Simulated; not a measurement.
**Magnetic state of Fe in Fmmm, not its usual structure from several starts**

Aim: find out whether Fe in Fmmm, not its usual structure carries moments, and which collinear order costs least.

Main program and level: unnamed code; PBEsol; plane-wave spin-polarised DFT, collinear, default PAW files, self-consistent single point.

This is not the structure that Fe takes at ambient pressure and room temperature (bcc); it is a model or a phase of other conditions.

### 1. Set-up

It takes space group Fmmm (No. 69, orthorhombic). The conventional cell has a = 2.997 Å, b = 3.883 Å, c = 3.930 Å, α = 90.00°, β = 90.00°, γ = 90.00°. Nearest to Fe lie 8 Fe at 2.45 to 2.47 Å.

Structure file:

```cif
data_structure
_symmetry_space_group_name_H-M 'P 1'
_symmetry_Int_Tables_number 1
_cell_length_a 2.7626
_cell_length_b 2.4712
_cell_length_c 2.4527
_cell_angle_alpha 68.257
_cell_angle_beta 56.190
_cell_angle_gamma 55.553
_cell_volume 11.44
loop_
_atom_site_label
_atom_site_type_symbol
_atom_site_fract_x
_atom_site_fract_y
_atom_site_fract_z
_atom_site_occupancy
Fe1 Fe 0.00000 0.00000 0.00000 1
```

### 2. Order 1, typed as ferro +

A self-consistent run from these starting moments shows which magnetic state they lead to.

All moments start parallel, the simplest order.

input.yaml reads:

```yaml
crystal:
  lattice:
    - [0.0, 1.9417396906, 1.9651051623]
    - [1.4984397099, 0.0, 1.9651051623]
    - [1.4984397099, 1.9417396906, 0.0]
  atoms:
    - { symbol: Fe, position: [0.0, 0.0, 0.0], spin: 2.8 }
magnetization:
  spin_polarized: true
kpoints:
  mp_grid: { grid: [16, 16, 16] }
hamiltonian:
  xc: pbesol
scf:
  occupations: { method: fermi_dirac, width: 0.05 }
  lower_state_search: "off"
checkpoint:
  write: ground.run
  compress: false
  write_wavefunctions: false
  write_every: 100000
```

Launch:

```bash
$ dft run input.yaml --threads 2 --pin off --max-ram 5120MiB --backend cpu --events-out ev --progress --plain --runs-dir out
```

Numbers of over 12 decimals in the logs are rounded to 6 here.

The log of the run:

```text
Engine: dft, aarch64-unknown-linux-gnu
Pseudopotentials: kind: paw
Pseudopotential: Fe, paw, valence charge 16, recommended cutoff 420 eV (normal), Fe.paw
Functional definition: PBEsol
  exchange = pbesol_x
  correlation = pbesol_c
Crystal: 1 atoms, lattice volume = 11.435 Å³
Basis set: ecut = 420 eV, 221 PW (Γ)
Bands: 14, of which v1, the nominal top of the filled ones, is band 8 counted from 1 (7 counted from 0)
Symmetry: 8 space group operations
Space group: Fmmm (ITA 69), of the structure as read, at distance tolerance 2.3e-5 Å
Magnetic group: BNS 69.521 (UNI 619), of the structure as read, at distance tolerance 2.3e-5 Å
k-points: 621 of 4096
Non-local potential: Fe, projectors of the file, l = 0: 3, l = 1: 2, l = 2: 3, l = 3: 1
PAW form: soft (Blöchl's): semilocal exchange-correlation on the pseudo side does not see the compensation charge
PAW frozen core: Fe, regenerated for the run's functional, and the local potential with it (the file was generated under x = pbe(κ = 0.804, μ = 0.219515), c = pbe(β = 0.066725))
PAW one-centre angular grid: Fe, 590 points (default); XC on 64 Gauss nodes
Initial density: superposition of atomic densities (chi_scale 0.1, normalization cell)
Starting moments: Σ|m| = 2.8 μB on 1 of 1 site
Initial wavefunctions: pseudopotential atomic-orbital guess
Functional: x = pbesol(κ = 0.804, μ = 0.123457), c = pbesol(β = 0.046)
SCF iter   1: F=—  HF=-4448.733547 eV  |F-HF|=—  |Δ(HF+E_count)|=         —  Δρ=7.14e-2 (↑7.14e-2 ↓3.79e-2)  dr2=5.14e-1  dr2_m=1.49e-1  M=2.299 μB ∫|m|=2.317 μB  β_m=0.30  ethr=3.10e-3  ⟨swp⟩=4.9  Hψ=83318  notcnv=0
preconditioner: auto → none  [metal: Δε(μ)=0.004 eV  Ē_g=14.777 eV  σ=0.050 eV  W_gap=0.02  n_scr=0 (ndim 8)  ℏωp=31.1 eV  f_vac=0.000  D(μ)=1.07/eV (n_scr^D=12)]
SCF iter   2: F=—  HF=-4448.725298 eV  |F-HF|=—  |Δ(HF+E_count)|=   8.25e-3  Δρ=2.40e-2 (↑1.57e-2 ↓2.40e-2)  dr2=6.55e-3  dr2_m=3.84e-2  M=2.352 μB ∫|m|=2.380 μB  β_m=0.30  ethr=3.10e-3  ⟨swp⟩=2.0  Hψ=33356  notcnv=0  defer=1220
SCF iter   3: F=—  HF=-4448.758168 eV  |F-HF|=—  |Δ(HF+E_count)|=   3.29e-2  Δρ=1.80e-2 (↑1.80e-2 ↓1.78e-2)  dr2=8.30e-3  dr2_m=2.92e-2  M=2.311 μB ∫|m|=2.353 μB  β_m=0.30  ethr=4.09e-5  ⟨swp⟩=2.2  Hψ=32131  notcnv=0  defer=1223
SCF iter   4: F=—  HF=-4448.776311 eV  |F-HF|=—  |Δ(HF+E_count)|=   1.81e-2  Δρ=1.32e-2 (↑1.19e-2 ↓1.32e-2)  dr2=2.05e-3  dr2_m=1.58e-2  M=2.299 μB ∫|m|=2.351 μB  β_m=0.30  ethr=4.09e-5  ⟨swp⟩=2.0  Hψ=29842  notcnv=0  defer=1223
SCF iter   5: F=—  HF=-4448.790333 eV  |F-HF|=—  |Δ(HF+E_count)|=   1.40e-2  Δρ=1.01e-2 (↑9.74e-3 ↓1.01e-2)  dr2=8.18e-5  dr2_m=1.03e-2  M=2.280 μB ∫|m|=2.342 μB  β_m=0.30  ethr=1.28e-5  ⟨swp⟩=1.5  Hψ=19012  notcnv=0  defer=1223
SCF iter   6: F=—  HF=-4448.798657 eV  |F-HF|=—  |Δ(HF+E_count)|=   8.32e-3  Δρ=8.02e-3 (↑7.63e-3 ↓8.02e-3)  dr2=7.51e-5  dr2_m=6.39e-3  M=2.267 μB ∫|m|=2.337 μB  β_m=0.30  ethr=5.11e-7  ⟨swp⟩=2.0  Hψ=26511  notcnv=0  defer=1223
SCF iter   7: F=—  HF=-4448.803388 eV  |F-HF|=—  |Δ(HF+E_count)|=   4.73e-3  Δρ=6.39e-3 (↑6.39e-3 ↓6.30e-3)  dr2=1.26e-5  dr2_m=4.21e-3  M=2.255 μB ∫|m|=2.331 μB  β_m=0.30  ethr=4.69e-7  ⟨swp⟩=2.0  Hψ=25675  notcnv=0  defer=1223
Mixer restart at iter 7: flushing history
spin-set hold released at iteration 7 (site moments contracting): the magnetisation degrees of freedom join the quasi-Newton model from the next iteration; the mixer history was flushed
SCF iter   8: F=—  HF=-4448.806169 eV  |F-HF|=—  |Δ(HF+E_count)|=   2.78e-3  Δρ=5.09e-3 (↑5.06e-3 ↓5.09e-3)  dr2=5.06e-6  dr2_m=2.70e-3  M=2.247 μB ∫|m|=2.327 μB  β_m=0.64  ethr=7.89e-8  ⟨swp⟩=2.0  Hψ=26715  notcnv=0  defer=1222
SCF iter   9: F=—  HF=-4448.810247 eV  |F-HF|=—  |Δ(HF+E_count)|=   4.08e-3  Δρ=1.78e-3 (↑1.78e-3 ↓6.81e-4)  dr2=1.31e-4  dr2_m=1.43e-4  M=2.213 μB ∫|m|=2.309 μB  β_m=0.82  ethr=3.17e-8  ⟨swp⟩=3.7  Hψ=41301  notcnv=0  defer=1222
SCF iter  10: F=—  HF=-4448.810397 eV  |F-HF|=—  |Δ(HF+E_count)|=   1.51e-4  Δρ=1.47e-3 (↑1.47e-3 ↓1.34e-3)  dr2=5.68e-4  dr2_m=2.24e-6  M=2.213 μB ∫|m|=2.309 μB  β_m=0.65  ethr=3.17e-8  ⟨swp⟩=3.0  Hψ=35287  notcnv=0  defer=1209
SCF iter  11: F=—  HF=-4448.810283 eV  |F-HF|=—  |Δ(HF+E_count)|=   1.14e-4  Δρ=5.14e-4 (↑2.76e-4 ↓5.14e-4)  dr2=4.45e-5  dr2_m=1.76e-6  M=2.209 μB ∫|m|=2.306 μB  β_m=0.82  ethr=3.17e-8  ⟨swp⟩=2.1  Hψ=27019  notcnv=0  defer=1208
SCF iter  12: F=—  HF=-4448.810277 eV  |F-HF|=—  |Δ(HF+E_count)|=   6.52e-6  Δρ=1.54e-4 (↑7.65e-5 ↓1.54e-4)  dr2=3.72e-6  dr2_m=2.01e-7  M=2.208 μB ∫|m|=2.304 μB  β_m=0.91  ethr=3.17e-8  ⟨swp⟩=2.6  Hψ=25308  notcnv=0  defer=1208
SCF iter  13: F=—  HF=-4448.810276 eV  |F-HF|=—  |Δ(HF+E_count)|=   4.92e-7  Δρ=2.63e-5 (↑1.96e-5 ↓2.63e-5)  dr2=1.10e-7  dr2_m=5.11e-9  M=2.207 μB ∫|m|=2.303 μB  β_m=0.78  ethr=2.32e-8  ⟨swp⟩=1.7  Hψ=19120  notcnv=0  defer=1208
SCF iter  14: F=-4448.810276 eV  HF=-4448.810276 eV  |F-HF|=3.73e-10  |Δ(HF+E_count)|=   2.23e-8  Δρ=1.77e-6 (↑1.77e-6 ↓1.30e-6)  dr2=4.43e-10  dr2_m=7.25e-11  M=2.207 μB ∫|m|=2.303 μB  ethr=6.25e-10  ⟨swp⟩=2.1  Hψ=32463  notcnv=0
SCF 1 converged in 14 iterations: F = -4448.810276 eV  dr2 = 4.43e-10
  greatest PAW one-centre occupation: 1.002 electrons in one spin orbital (limit 2), on the Fe atom at site 0 (counted from 0), in its partial waves of l = 1
SCF converged after 14 iterations
Magnetization: 2.2071 μB (9.1035 up, 6.8965 down)
Absolute magnetization: 2.3034 μB (∫|ρ↑−ρ↓|, with the PAW one-centre terms)
Spin contamination: 0.0331 ħ² per cell (⟨S²⟩ above its minimum at these occupations)
Per-site moments (μB) at R_I (Å): [(2.241135, 1.011733)]
Free energy (F): -4448.810276 eV
Harris-Foulkes:  -4448.810276 eV  (|F-HF|=3.73e-10)
Internal energy: -4448.800863 eV  (E = F + TS)
E sigma→0 (E₀):  -4448.805570 eV
Entropy (-TS):   -0.009413 eV (-9.413 meV/atom)
Fermi energy:    18.247171 eV
--- Per-component energies (eV) ---
  E_band       = -214.891870
  E_kinetic    = 350.384062
  E_local      = -2072.341167  (includes V_loc(G=0)·N_el)
  E_nonlocal   = 219.830164
  E_hartree    = 867.939596
  E_xc         = -117.037392
  E_vxc        = -151.322188  (∫ρ·V_xc dr)
  E_paw        = -1334.871301  (= ΣΔE_a)
  E_vpaw       = -297.321751  (= ΣTr[D̂ρ^β])
  E_aug_tail   = 0.000952  (compensation charges beyond the density's cutoff)
  E_ewald      = -2362.884979
  E_core_change = 0.179202  (= ΣΔE_core)
  E_smearing   = -0.009413  (= −TS)
  E_closure    = 0.000000  (closes the sum)
  Σ components = -4448.810276   (vs F -4448.810276, Δ=0.00e0)
```

The job ended after 7.3 s (2 threads of Arm Neoverse V2, shared host; peak memory 0.4 GiB; 14 s of CPU time).

Site moment by atom:

| atom | site moment (μB) |
| --- | --- |
| Fe1 | 2.24 |

The run ends ferromagnetic, with moments up to 2.24 μB.

### 3. Start 2: antiferro q=(0,0,1/2) +−

Wavevectors q are in fractions of the reciprocal vectors of the first cell as typed.

Now an order with opposed moments, at the same cutoff and smearing.

This order needs a doubled cell of 2 atoms.

input.yaml, the sections that differ from step 2:

```yaml
crystal:
  lattice:
    - [0.0, 1.9417396906, 1.9651051623]
    - [1.4984397099, 0.0, 1.9651051623]
    - [2.9968794198, 3.8834793812, 0.0]
  atoms:
    - { symbol: Fe, position: [0.0, 0.0, 0.0], spin: 2.8 }
    - { symbol: Fe, position: [0.0, 0.0, 0.5], spin: -2.8 }
kpoints:
  mp_grid: { grid: [16, 16, 8] }
# magnetization, hamiltonian, scf, checkpoint: as in step 2
```

The log of the run:

```text
[...]
Crystal: 2 atoms, lattice volume = 22.871 Å³
Basis set: ecut = 420 eV, 439 PW (Γ)
Bands: 23, of which v1, the nominal top of the filled ones, is band 16 counted from 1 (15 counted from 0)
Symmetry: 2 space group operations
[...]
k-points: 1028 of 2048
[...]
Starting moments: Σ|m| = 5.6 μB on 2 of 2 sites
Starting magnetic order: antiferromagnet; a translation exchanges its spin sublattices: spin-degenerate at every k-point
[...]
SCF iter   1: F=—  HF=-8897.226784 eV  |F-HF|=—  |Δ(HF+E_count)|=         —  Δρ=6.79e-2 (↑6.79e-2 ↓6.79e-2)  dr2=1.31e0  dr2_m=4.56e-1  M=0.000 μB ∫|m|=4.522 μB  β_m=0.30  ethr=3.10e-3  ⟨swp⟩=4.8  Hψ=89185  notcnv=0  defer=47
[...]
SCF iter  17: F=-8897.216712 eV  HF=-8897.216712 eV  |F-HF|=5.24e-9  |Δ(HF+E_count)|=   2.22e-7  Δρ=8.32e-6 (↑8.32e-6 ↓8.32e-6)  dr2=1.20e-8  dr2_m=7.14e-9  M=0.000 μB ∫|m|=3.981 μB  ethr=3.13e-10  ⟨swp⟩=1.4  Hψ=65264  notcnv=0
SCF 1 converged in 17 iterations: F = -8897.216712 eV  dr2 = 1.20e-8
[...]
SCF converged after 17 iterations
Magnetization: 0.0000 μB (16.0000 up, 16.0000 down)
Absolute magnetization: 3.9815 μB (∫|ρ↑−ρ↓|, with the PAW one-centre terms)
[...]
Per-site moments (μB) at R_I (Å): [(1.927465, 1.011733), (-1.927465, 1.011733)]
Free energy (F): -8897.216712 eV
[...]
Internal energy: -8897.187540 eV  (E = F + TS)
E sigma→0 (E₀):  -8897.202126 eV
Entropy (-TS):   -0.029172 eV (-14.586 meV/atom)
Fermi energy:    18.499570 eV
[...]
```

The job ended after 22 s (2 threads; peak memory 0.85 GiB).

Site moment by atom:

| atom | site moment (μB) |
| --- | --- |
| Fe1 | 1.93 |
| Fe2 | -1.93 |

The run ends antiferromagnetic, with moments up to 1.93 μB, 202 meV an atom above the first run in free energy.

### 4. Run 3 (antiferro q=(0,1/2,1/2) +−)

The density is converged from the given moments; the state reached depends on that start.

The cell is doubled to 2 atoms to hold this order.

This run holds the same structure in another cell (b 2.471 → 4.942 Å, c 4.905 → 4.076 Å, α 68.3 → 34.0°, β 56.2 → 47.3°).

input.yaml, the sections that differ from step 3:

```yaml
crystal:
  lattice:
    - [0.0, 1.9417396906, 1.9651051623]
    - [2.9968794198, 0.0, 3.9302103246]
    - [2.9968794198, 1.9417396906, 1.9651051623]
  atoms:
    - { symbol: Fe, position: [0.0, 0.0, 0.0], spin: 2.8 }
    - { symbol: Fe, position: [0.0, 0.5, 0.0], spin: -2.8 }
kpoints:
  mp_grid: { grid: [16, 8, 16] }
# magnetization, hamiltonian, scf, checkpoint: as in step 3
```

The log of the run:

```text
[...]
SCF converged after 20 iterations
Magnetization: 0.0000 μB (16.0000 up, 16.0000 down)
Absolute magnetization: 3.1071 μB (∫|ρ↑−ρ↓|, with the PAW one-centre terms)
[...]
Per-site moments (μB) at R_I (Å): [(1.495767, 1.011733), (-1.495767, 1.011733)]
Free energy (F): -8896.856959 eV
[...]
Internal energy: -8896.814705 eV  (E = F + TS)
E sigma→0 (E₀):  -8896.835832 eV
Entropy (-TS):   -0.042254 eV (-21.127 meV/atom)
Fermi energy:    18.447356 eV
[...]
```

The job ended after 7.6 s (2 threads; peak memory 0.46 GiB).

Site moment by atom:

| atom | site moment (μB) |
| --- | --- |
| Fe1 | 1.50 |
| Fe2 | -1.50 |

The run ends antiferromagnetic, with moments up to 1.50 μB, 382 meV an atom above the first run in free energy.

### 5. Order 4, typed as antiferro q=(1/2,1/2,0) +−

The cell is doubled to 2 atoms to hold this order.

This run holds the same structure in another cell (a 2.763 → 5.525 Å, b 4.942 → 4.633 Å, c 4.076 → 2.453 Å, α 34.0 → 58.0°, β 47.3 → 56.2°, γ 55.6 → 26.1°).

input.yaml, the sections that differ from step 4:

```yaml
crystal:
  lattice:
    - [0.0, 3.8834793812, 3.9302103246]
    - [1.4984397099, 1.9417396906, 3.9302103246]
    - [1.4984397099, 1.9417396906, 0.0]
  atoms:
    - { symbol: Fe, position: [0.0, 0.0, 0.0], spin: 2.8 }
    - { symbol: Fe, position: [0.5, 0.0, 0.0], spin: -2.8 }
kpoints:
  mp_grid: { grid: [8, 16, 16] }
# magnetization, hamiltonian, scf, checkpoint: as in step 4
```

The log of the run:

```text
[...]
Crystal: 2 atoms, lattice volume = 22.871 Å³
Basis set: ecut = 420 eV, 435 PW (Γ)
Bands: 23, of which v1, the nominal top of the filled ones, is band 16 counted from 1 (15 counted from 0)
Symmetry: 8 space group operations
[...]
k-points: 333 of 2048
[...]
Starting moments: Σ|m| = 5.6 μB on 2 of 2 sites
[...]
SCF converged after 18 iterations
Magnetization: 0.0000 μB (16.0000 up, 16.0000 down)
Absolute magnetization: 3.8735 μB (∫|ρ↑−ρ↓|, with the PAW one-centre terms)
[...]
Per-site moments (μB) at R_I (Å): [(1.870347, 1.011733), (-1.870347, 1.011733)]
Free energy (F): -8897.329517 eV
[...]
Internal energy: -8897.310518 eV  (E = F + TS)
E sigma→0 (E₀):  -8897.320017 eV
Entropy (-TS):   -0.018999 eV (-9.500 meV/atom)
Fermi energy:    18.471451 eV
[...]
```

Run time: 7.5 s. Hardware: 2 threads; peak memory 0.46 GiB; 15 s of CPU time.

The run ends antiferromagnetic, with moments up to 1.87 μB, 146 meV an atom above the first run in free energy.

### 6. Start 5: antiferro q=(1/2,0,1/2) +−

The cell is doubled to 2 atoms to hold this order.

This run holds the same structure in another cell (b 4.633 → 2.471 Å, c 2.453 → 4.603 Å, α 58.0 → 57.5°, β 56.2 → 26.3°, γ 26.1 → 55.6°).

Edit input.yaml of step 5 so:

```diff
@@ -3,4 +3,4 @@
     - [0.0, 3.8834793812, 3.9302103246]
-    - [1.4984397099, 1.9417396906, 3.9302103246]
-    - [1.4984397099, 1.9417396906, 0.0]
+    - [1.4984397099, 0.0, 1.9651051623]
+    - [1.4984397099, 3.8834793812, 1.9651051623]
   atoms:
```

The log of the run:

```text
[...]
Crystal: 2 atoms, lattice volume = 22.871 Å³
Basis set: ecut = 420 eV, 443 PW (Γ)
Bands: 23, of which v1, the nominal top of the filled ones, is band 16 counted from 1 (15 counted from 0)
Symmetry: 8 space group operations
[...]
k-points: 333 of 2048
[...]
Starting moments: Σ|m| = 5.6 μB on 2 of 2 sites
[...]
SCF converged after 18 iterations
Magnetization: 0.0000 μB (16.0000 up, 16.0000 down)
Absolute magnetization: 3.8221 μB (∫|ρ↑−ρ↓|, with the PAW one-centre terms)
[...]
Per-site moments (μB) at R_I (Å): [(1.845749, 1.011733), (-1.845749, 1.011733)]
Free energy (F): -8897.307724 eV
[...]
Internal energy: -8897.287318 eV  (E = F + TS)
E sigma→0 (E₀):  -8897.297521 eV
Entropy (-TS):   -0.020406 eV (-10.203 meV/atom)
Fermi energy:    18.478636 eV
[...]
```

The job ended after 8.5 s (2 threads; peak memory 0.46 GiB; 16 s of CPU time).

The run ends antiferromagnetic, with moments up to 1.85 μB, 156 meV an atom above the first run in free energy.

### 7. Energies of the orders

Lowest of the starts tried; no proof of the ground state. Ranking, by row:

| typed order | final state | order kept | energy over the lowest (meV an atom) | energy (meV a magnetic atom) | largest moment (μB) | net moment (μB a cell) | atoms |
| --- | --- | --- | --- | --- | --- | --- | --- |
| ferro + | ferromagnetic | yes | 0 | 0 | 2.241 | 2.207 | 1 |
| antiferro q=(1/2,1/2,0) +- | antiferromagnetic | yes | 145.5 | 145.5 | 1.87 | 0 | 2 |
| antiferro q=(1/2,0,1/2) +- | antiferromagnetic | yes | 156.4 | 156.4 | 1.846 | 0 | 2 |
| antiferro q=(0,0,1/2) +- | antiferromagnetic | yes | 201.9 | 201.9 | 1.927 | 0 | 2 |
| antiferro q=(0,1/2,1/2) +- | antiferromagnetic | yes | 381.8 | 381.8 | 1.496 | 0 | 2 |

### 8. Do the couplings give these energies?

Couplings from a run on the lowest state (constrained moments), for some of the shells:

| pair | distance (Å) | mean J (meV) | range within the shell (meV) |
| --- | --- | --- | --- |
| Fe–Fe | 2.45 | 13.6 | 0 |
| Fe–Fe | 2.47 | 12.5 | 0 |
| Fe–Fe | 2.76 | 9.89 | 0 |
| Fe–Fe | 3.00 | 12.2 | 0 |
| Fe–Fe | 3.88 | -0.0713 | 0 |
| Fe–Fe | 3.93 | -0.0107 | 0 |
| Fe–Fe | 4.08 | -0.480 | 0 |
| Fe–Fe | 4.60 | -3.28 | 0 |
| Fe–Fe | 4.63 | -3.22 | 0 |
| Fe–Fe | 5.53 | 1.58 | 0 |
| Fe–Fe | 7.36 | 2.47 | 0 |
| Fe–Fe | 7.41 | 2.04 | 0 |

With E = −Σ J e·e over ordered pairs, summed pair by pair out to 10.29 Å, the orders cost (meV a magnetic atom):

| typed order | self-consistent | from the couplings |
| --- | --- | --- |
| ferro + | 0.0 | 0.0 |
| antiferro q=(1/2,1/2,0) +- | 145.5 | 137.7 |
| antiferro q=(1/2,0,1/2) +- | 156.4 | 150.2 |
| antiferro q=(0,0,1/2) +- | 201.9 | 167.0 |
| antiferro q=(0,1/2,1/2) +- | 381.8 | 168.6 |

### 9. Outcome

| Item | Value |
| --- | --- |
| lowest state found | ferromagnetic (typed ferro +) |
| largest site moment in that state | 2.24 μB |
| net moment a cell in that state | 2.21 μB |
| next state | antiferromagnetic, 146 meV a magnetic atom higher |

Of the runs that finished, the ferromagnetic state from the start «ferro +» lies lowest, with moments up to 2.24 μB, 146 meV a magnetic atom below the next, an antiferromagnetic state. The couplings rank the orders as the self-consistent runs do; the largest miss is 213 meV, on an order at 382 meV.

**Limits.** Only free energies at a smearing of 0.05 eV are compared; with states at the Fermi level the differences shift at zero width. Only the starts of this study were tried; further patterns, canted and longer-period orders are not in the ranking. The cell is a computed entry of a database, at its computed volume; whether it is the phase that this substance takes at low temperature was not checked, so the results belong to this structure alone. The program's own search for lower states was off in the run that this rests on.

[Logs and program files are shortened in this print: banners, set-up blocks, solver, clock and traceback lines can be left out without a mark of their own.]

[Logs are printed without paths, hosts, clocks, repeated set-up lines and the standing remarks that a program may print on its own settings, such as how far it seeks lower states.]

[Hosts, paths, dates, database ids (printed as entryN), source tags and the programs' standing remarks are cut or masked in the printed files.]

[Where a cell is said to come from a database of computed structures, the database is the Materials Project.]
